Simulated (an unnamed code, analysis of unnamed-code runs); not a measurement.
# CdP2(010): segregation of Cl_P, part 2 of 2

Question: does neutral Cl_P prefer the (010) surface of CdP2 or the inside, and by how much? The same defect is put at one site in each of several layers from the top towards the middle of one slab. Model: a cell of 48 host atoms with 1 P taken out and 1 Cl put in.

unnamed code; plane-wave PAW DFT, PBE; a slab with vacuum, neutral defects.

So far. Step 2 (The clean slab): On a dense mesh the slab's energy differs by 5 meV an atom, so the sampling is kept; the layers are compared at one sampling, where most of this error should cancel, which was not tested. Step 3 (Does the supercell reconstruct?): Atoms end at most 0.25 Å from the small cell's positions: the larger cell lets the slab distort, and the defects are built on the new structure.

### Step 4. The defect, layer by layer

Level of this step: plane-wave PAW DFT, PBE, periodic cell with vacuum; relaxation of a neutral defect in a slab; PAW set soft_1 (unnamed code).

Each layer's defect is relaxed from random displacements. Layer 1 is shown in full.

layer1_M0.relax/input.yaml

```yaml
crystal:
  lattice:
    - [10.395022, 0.0, 0.0]
    - [0.0, 9.941283, 0.0]
    - [0.0, 0.0, 23.0]
  atoms:
    - { symbol: Cd, position: [0.11653306, 0.34665383, 0.40838621] }
    - { symbol: Cd, position: [0.38167737, 0.6485114, 0.35039487] }
    - { symbol: Cd, position: [0.10896652, 0.85104897, 0.47334996] }
    - { symbol: Cd, position: [0.39171096, 0.21828815, 0.31220773] }
    - { symbol: Cd, position: [0.13089598, 0.3537325, 0.64977392] }
    - { symbol: Cd, position: [0.36986046, 0.66352794, 0.58221476] }
    - { symbol: Cd, position: [0.14468399, 0.77986906, 0.6899307] }
    - { symbol: Cd, position: [0.36051598, 0.14959324, 0.52577061] }
    - { symbol: P, position: [0.29350876, 0.51184361, 0.44427295] }
    - { symbol: P, position: [0.0297543, 0.45306055, 0.30097155] }
    - { symbol: P, position: [0.29273075, -8.101e-05, 0.43442295] }
    - { symbol: P, position: [0.04712132, 1.00010708, 0.31925601] }
    - { symbol: P, position: [0.19217962, 0.11900466, 0.3696592] }
    - { symbol: P, position: [0.44877171, 0.88395838, 0.38841949] }
    - { symbol: P, position: [0.22881139, 0.4567576, 0.2996693] }
    - { symbol: P, position: [0.44003767, 0.37805987, 0.4844551] }
    - { symbol: P, position: [0.29502381, 0.5519115, 0.68183005] }
    - { symbol: P, position: [0.04513869, 0.48577155, 0.55389345] }
    - { symbol: P, position: [0.29840713, -0.00287971, 0.68020885] }
    - { symbol: P, position: [0.04406464, 0.9963454, 0.56683318] }
    - { symbol: P, position: [0.19828671, 0.11562693, 0.61257909] }
    - { symbol: P, position: [0.44471569, 0.88051704, 0.62931867] }
    - { symbol: P, position: [0.18663124, 0.61991982, 0.51087605] }
    - { symbol: Cl, position: [0.48365983, 0.53984058, 0.71056553] }
    - { symbol: Cd, position: [0.621079, 0.34969034, 0.40893442] }
    - { symbol: Cd, position: [0.88116316, 0.64618368, 0.35051719] }
    - { symbol: Cd, position: [0.61258832, 0.85076053, 0.4751809] }
    - { symbol: Cd, position: [0.8934494, 0.21604372, 0.31155823] }
    - { symbol: Cd, position: [0.62603024, 0.3553142, 0.64954016] }
    - { symbol: Cd, position: [0.87182153, 0.65129903, 0.59103277] }
    - { symbol: Cd, position: [0.6405053, 0.7786892, 0.68843986] }
    - { symbol: Cd, position: [0.86259951, 0.14714918, 0.52679293] }
    - { symbol: P, position: [0.79551417, 0.51453565, 0.44693892] }
    - { symbol: P, position: [0.52950304, 0.45531313, 0.30085702] }
    - { symbol: P, position: [0.79389427, 0.00046952, 0.43432057] }
    - { symbol: P, position: [0.54668564, 1.00281364, 0.32028777] }
    - { symbol: P, position: [0.69350893, 0.12089889, 0.37013686] }
    - { symbol: P, position: [0.94708198, 0.88312104, 0.38726031] }
    - { symbol: P, position: [0.72816101, 0.45648424, 0.299814] }
    - { symbol: P, position: [0.94004925, 0.37677087, 0.48618139] }
    - { symbol: P, position: [0.7853903, 0.5441444, 0.69748658] }
    - { symbol: P, position: [0.54049077, 0.4874915, 0.55339579] }
    - { symbol: P, position: [0.79526372, -0.0049009, 0.68136009] }
    - { symbol: P, position: [0.54549136, 1.00268417, 0.56585254] }
    - { symbol: P, position: [0.69925028, 0.11755824, 0.61338116] }
    - { symbol: P, position: [0.94426132, 0.87737153, 0.63197066] }
    - { symbol: P, position: [0.68999755, 0.61924566, 0.51526322] }
    - { symbol: P, position: [0.98122073, 0.53440544, 0.71276705] }
basis:
  ecutwfc: 420
  xc_grid: 2
hamiltonian:
  xc: pbe
  pseudopotentials: { kind: paw, paw: { folder: soft_1 } }
kpoints:
  mp_grid: { grid: [2, 2, 1] }
scf:
  occupations: { method: fermi_dirac, width: 0.01 }
  max_iter: 100
output:
  forces: true
relax:
  f_tol: 0.03
  max_steps: 90
  random_displacement: { amplitude: 0.05, seed: 3743 }
```

Command:

```
> dft run input.yaml --threads 32 --pin off --max-ram 84787MiB --backend cuda --events-out ev --progress --plain --runs-dir out --max-vram 78GiB
```

The log of the run:

```text
[...]
Crystal: 48 atoms, lattice volume = 2376.817 Å³
Basis set: ecut = 420 eV, 46507 PW (Γ), exchange–correlation on 144×144×320 points (8 copies of the dense FFT grid, shifted against one another)
Bands: 290, of which v1, the nominal top of the filled ones, is band 241 counted from 1 (240 counted from 0)
[...]
k-points: 4
[...]
SCF 2 converged in 9 iterations: F = -156576.142947 eV  dr2 = 5.98e-5
[...]
SCF 7 converged in 6 iterations: F = -156576.813304 eV  dr2 = 1.93e-5
[...]
relax step   8: F+E_penalty+E_count = -156576.86586498 eV  Δ(F+E_penalty+E_count) = -5.256e-2 eV  max|allowed force component| = 1.345e-1 eV/Å  Δτ_max = 0.1951 Å  (7 SCF iters, dr2 threshold 2.03e-5 e [...]
[...]
relax step  11: F+E_penalty+E_count = -156577.06684044 eV  Δ(F+E_penalty+E_count) = -8.838e-2 eV  max|allowed force component| = 2.957e-1 eV/Å  Δτ_max = 0.1955 Å  (7 SCF iters, dr2 threshold 1.60e-5 e [...]
[...]
relax step  20: F+E_penalty+E_count = -156577.39579785 eV  Δ(F+E_penalty+E_count) = -6.603e-4 eV  max|allowed force component| = 2.369e-2 eV/Å  Δτ_max = 0.0073 Å  (7 SCF iters, accepted)
[...]
--- Relaxed structure (20 steps of the walk, 19 accepted, 0 SCFs on fresh bases) ---
[...]
```

Elapsed: 20 s, on 1 × NVIDIA GB200 with 32 threads of Arm Neoverse V2, shared host; peak memory 1.6 GiB.

The steps of the relaxation:

```tsv
step	energy less that of the first step (eV)	largest force component (eV/Å)
1	0.0000	1.6131
2	-0.9311	0.4941
3	-1.2324	0.4947
4	-1.3691	0.4775
5	-1.4626	0.4144
6	-1.5399	0.2860
7	-1.6014	0.2065
8	-1.6540	0.1345
9	-1.7043	0.1175
10	-1.7666	0.1447
11	-1.8550	0.2957
12	-1.9714	0.4417
13	-2.0942	0.3787
14	-2.1323	0.5867
15	-2.1514	0.3560
16	-2.1543	0.3436
17	-2.1338	0.2890
18	-2.1825	0.0456
19	-2.1833	0.0402
20	-2.1839	0.0237
```

Relaxation step 17 was tried and not accepted.

The atoms that moved most (Å, from the sites as typed, ahead of the random displacement):

```tsv
atom	dx	dy	dz	length
Cl24	-2.112	-0.005	1.379	2.523
P17	-1.316	0.299	0.338	1.391
Cd29	0.624	0.034	-0.356	0.719
P48	0.033	-0.640	0.261	0.692
Cd5	-0.528	-0.361	-0.108	0.649
Cd7	0.004	0.551	0.062	0.555
Cd31	0.435	0.171	0.025	0.468
P43	0.246	0.203	-0.164	0.359
```

Neighbours of Cl24 at the end:

```tsv
atom	distance (Å)
P17	2.105
P48	3.329
Cd7	3.722
Cd5	4.187
Cd6	4.246
P22	4.885
P19	5.214
Cd31	5.238
```

Among the atoms that came to bonding distance: P48–P17 2.30 Å (from 3.34).

All relaxations:

```tsv
layer	depth (Å)	moment (μB)	outcome	structures computed	largest displacement from the input (Å)	time
1	0.05	0	converged	20	2.52	20 s
2	0.71	0	converged	23	2.54	20 s
3	1.92	0	converged	13	0.82	15 s
4	2.29	0	converged	9	0.71	11 s
```

The relaxation ends 45 meV an atom lower than the displaced start, with a largest force component of 0.024 eV/Å.

### Step 5. Energies and states

Single points on the relaxed structures give the energies, all at one sampling, and show where the defect's states lie.

layer2_M0.point.pbe/input.yaml

```yaml
crystal:
  lattice:
    - [10.395022, 0.0, 0.0]
    - [0.0, 9.941283, 0.0]
    - [0.0, 0.0, 23.0]
  atoms:
    - { symbol: Cd, position: [0.10854226, 0.34792079, 0.4108574] }
    - { symbol: Cd, position: [0.36673188, 0.64480329, 0.35118383] }
[... 2 atom lines left out ...]
    - { symbol: Cd, position: [0.12321041, 0.34749537, 0.65042645] }
    - { symbol: Cd, position: [0.36672112, 0.6423353, 0.5917294] }
    - { symbol: Cd, position: [0.11932263, 0.79724836, 0.69292187] }
[... 9 atom lines left out ...]
    - { symbol: Cl, position: [0.37382439, 0.4330691, 0.67314443] }
[... 4 atom lines left out ...]
    - { symbol: P, position: [0.42858233, 0.87034829, 0.63354784] }
[... 25 atom lines left out ...]
    - { symbol: P, position: [1.07939007, 0.53895293, 0.7256053] }
basis:
  ecutwfc: 420
  xc_grid: 2
hamiltonian:
  xc: pbe
  pseudopotentials: { kind: paw, paw: { folder: soft_1 } }
kpoints:
  mp_grid: { grid: [2, 2, 1] }
scf:
  occupations: { method: fermi_dirac, width: 0.01 }
  max_iter: 80
output:
  forces: true
  eigenvalues: true
  eigenstates: { localisation: true }
  populations: true
  write_density: true
  write_potential: true
  volumetric_format: npy
checkpoint:
  write: "../layer2_M0.point.pbe.run"
  compress: false
  write_wavefunctions: false
  write_every: 100000
```

The log of the run:

```text
[...]
Crystal: 48 atoms, lattice volume = 2376.817 Å³
Basis set: ecut = 420 eV, 46507 PW (Γ), exchange–correlation on 144×144×320 points (8 copies of the dense FFT grid, shifted against one another)
Bands: 290, of which v1, the nominal top of the filled ones, is band 241 counted from 1 (240 counted from 0)
[...]
SCF iter   2: F=—  HF=-156579.238638 eV  |F-HF|=—  |Δ(HF+E_count)|=    9.37e0  Δρ=1.29e-2  dr2=4.37e0  ethr=3.10e-3  ⟨swp⟩=3.0  Hψ=2101  notcnv=0  defer=167
[...]
SCF iter  11: F=—  HF=-156578.151397 eV  |F-HF|=—  |Δ(HF+E_count)|=   1.10e-6  Δρ=2.09e-6  dr2=3.08e-7  ethr=2.64e-10  ⟨swp⟩=2.5  Hψ=1686  notcnv=0  defer=164
SCF iter  12: F=-156578.151397 eV  HF=-156578.151397 eV  |F-HF|=1.88e-8  |Δ(HF+E_count)|=   1.66e-7  Δρ=1.10e-6  dr2=6.65e-8  ethr=2.07e-11  ⟨swp⟩=25.5  Hψ=13114  notcnv=0
SCF 1 converged in 12 iterations: F = -156578.151397 eV  dr2 = 6.65e-8
[...]
SCF converged after 12 iterations
[...]
--- Löwdin populations: 48 sites ---
[...]
spilling = 0.010200 (of n_electrons = 482.000000)
[...]
```

Wall time 3.9 s (1 × NVIDIA GB200 with 32 threads); peak memory 2.9 GiB.

States next to the filling edge at the first k-point, on the run's own zero (eigenstates.tsv). The participation number counts the atoms that a state is spread over, of 48; bands count from 0.

```tsv
spin	band	energy (eV)	occupation	participation	largest share on	share
both	235	0.309	2.00	27.3	P9	0.08
both	236	0.443	2.00	14.0	P43	0.18
both	237	0.534	2.00	32.5	P43	0.05
both	238	0.652	2.00	10.5	P36	0.19
both	239	0.692	2.00	30.3	P33	0.07
both	240	1.040	2.00	9.0	P15	0.21
both	241	1.641	0.00	9.5	P39	0.18
both	242	1.756	0.00	9.0	P41	0.28
both	243	2.021	0.00	7.9	P39	0.23
both	244	2.317	0.00	37.1	P45	0.06
both	245	2.452	0.00	34.2	Cd29	0.06
```

Under PBE, periodic cell with vacuum at the first k-point of a 2×2×1 Γ-centred mesh, the highest filled state is spread over 9 of 48 atoms, and the lowest empty one, 0.60 eV above it, is spread over 9 of 48 atoms.

Against the clean slab and P (black phosphorus) and Cl (Cl2 molecule):

```tsv
layer	depth (Å)	total moment (μB)	formation energy (eV)	against the deepest layer (eV)
1	0.05	0	-2.46	-2.86
2	0.71	0	-3.21	-3.61
3	1.92	0	0.68	0.28
4	2.29	0	0.40	0.00
```

### Step 6. What came out

| Property | Result |
| --- | --- |
| highest less deepest of the layers obtained (PBE) | -2.86 eV |
| layer of the lowest energy (PBE), structures unlike | 2 |

**Reading.** Under PBE Cl_P is 2.86 eV lower in layer 1 than in layer 4, 2.3 Å down. But host atoms moved by over 1.2 Å in layer 1 at 0 μB (1.4 Å) and layer 2 at 0 μB (2.5 Å): the surface or the defect's shell rebuilt itself there, so the layers are not compared like for like and these differences are no segregation energies. The clean slab's gap at this sampling is -0.36 eV; it is small, so surface states can take up the defect's carriers. Limits: neutral states alone; one site a layer, which need not be the same crystallographic site in every layer, at most four layers; one defect on one side of the slab, 9.9 Å from its images and with no dipole correction; the deepest layer of so thin a slab is not yet bulk, and the thickness was not varied; the in-plane lattice is the database's, not relaxed here; no adsorbates, no temperature.

[Logs are printed without paths, hosts, clocks, repeated set-up lines and the standing remarks that a program may print on its own settings, such as how far it seeks lower states.]

[Hosts, paths, dates, database ids (printed as entryN), source tags and the programs' standing remarks are cut or masked in the printed files.]

[Maps of the electrostatic potential energy from the unnamed code leave out the sawtooth potential of an applied field or a dipole correction, so their vacuum need not be flat.]
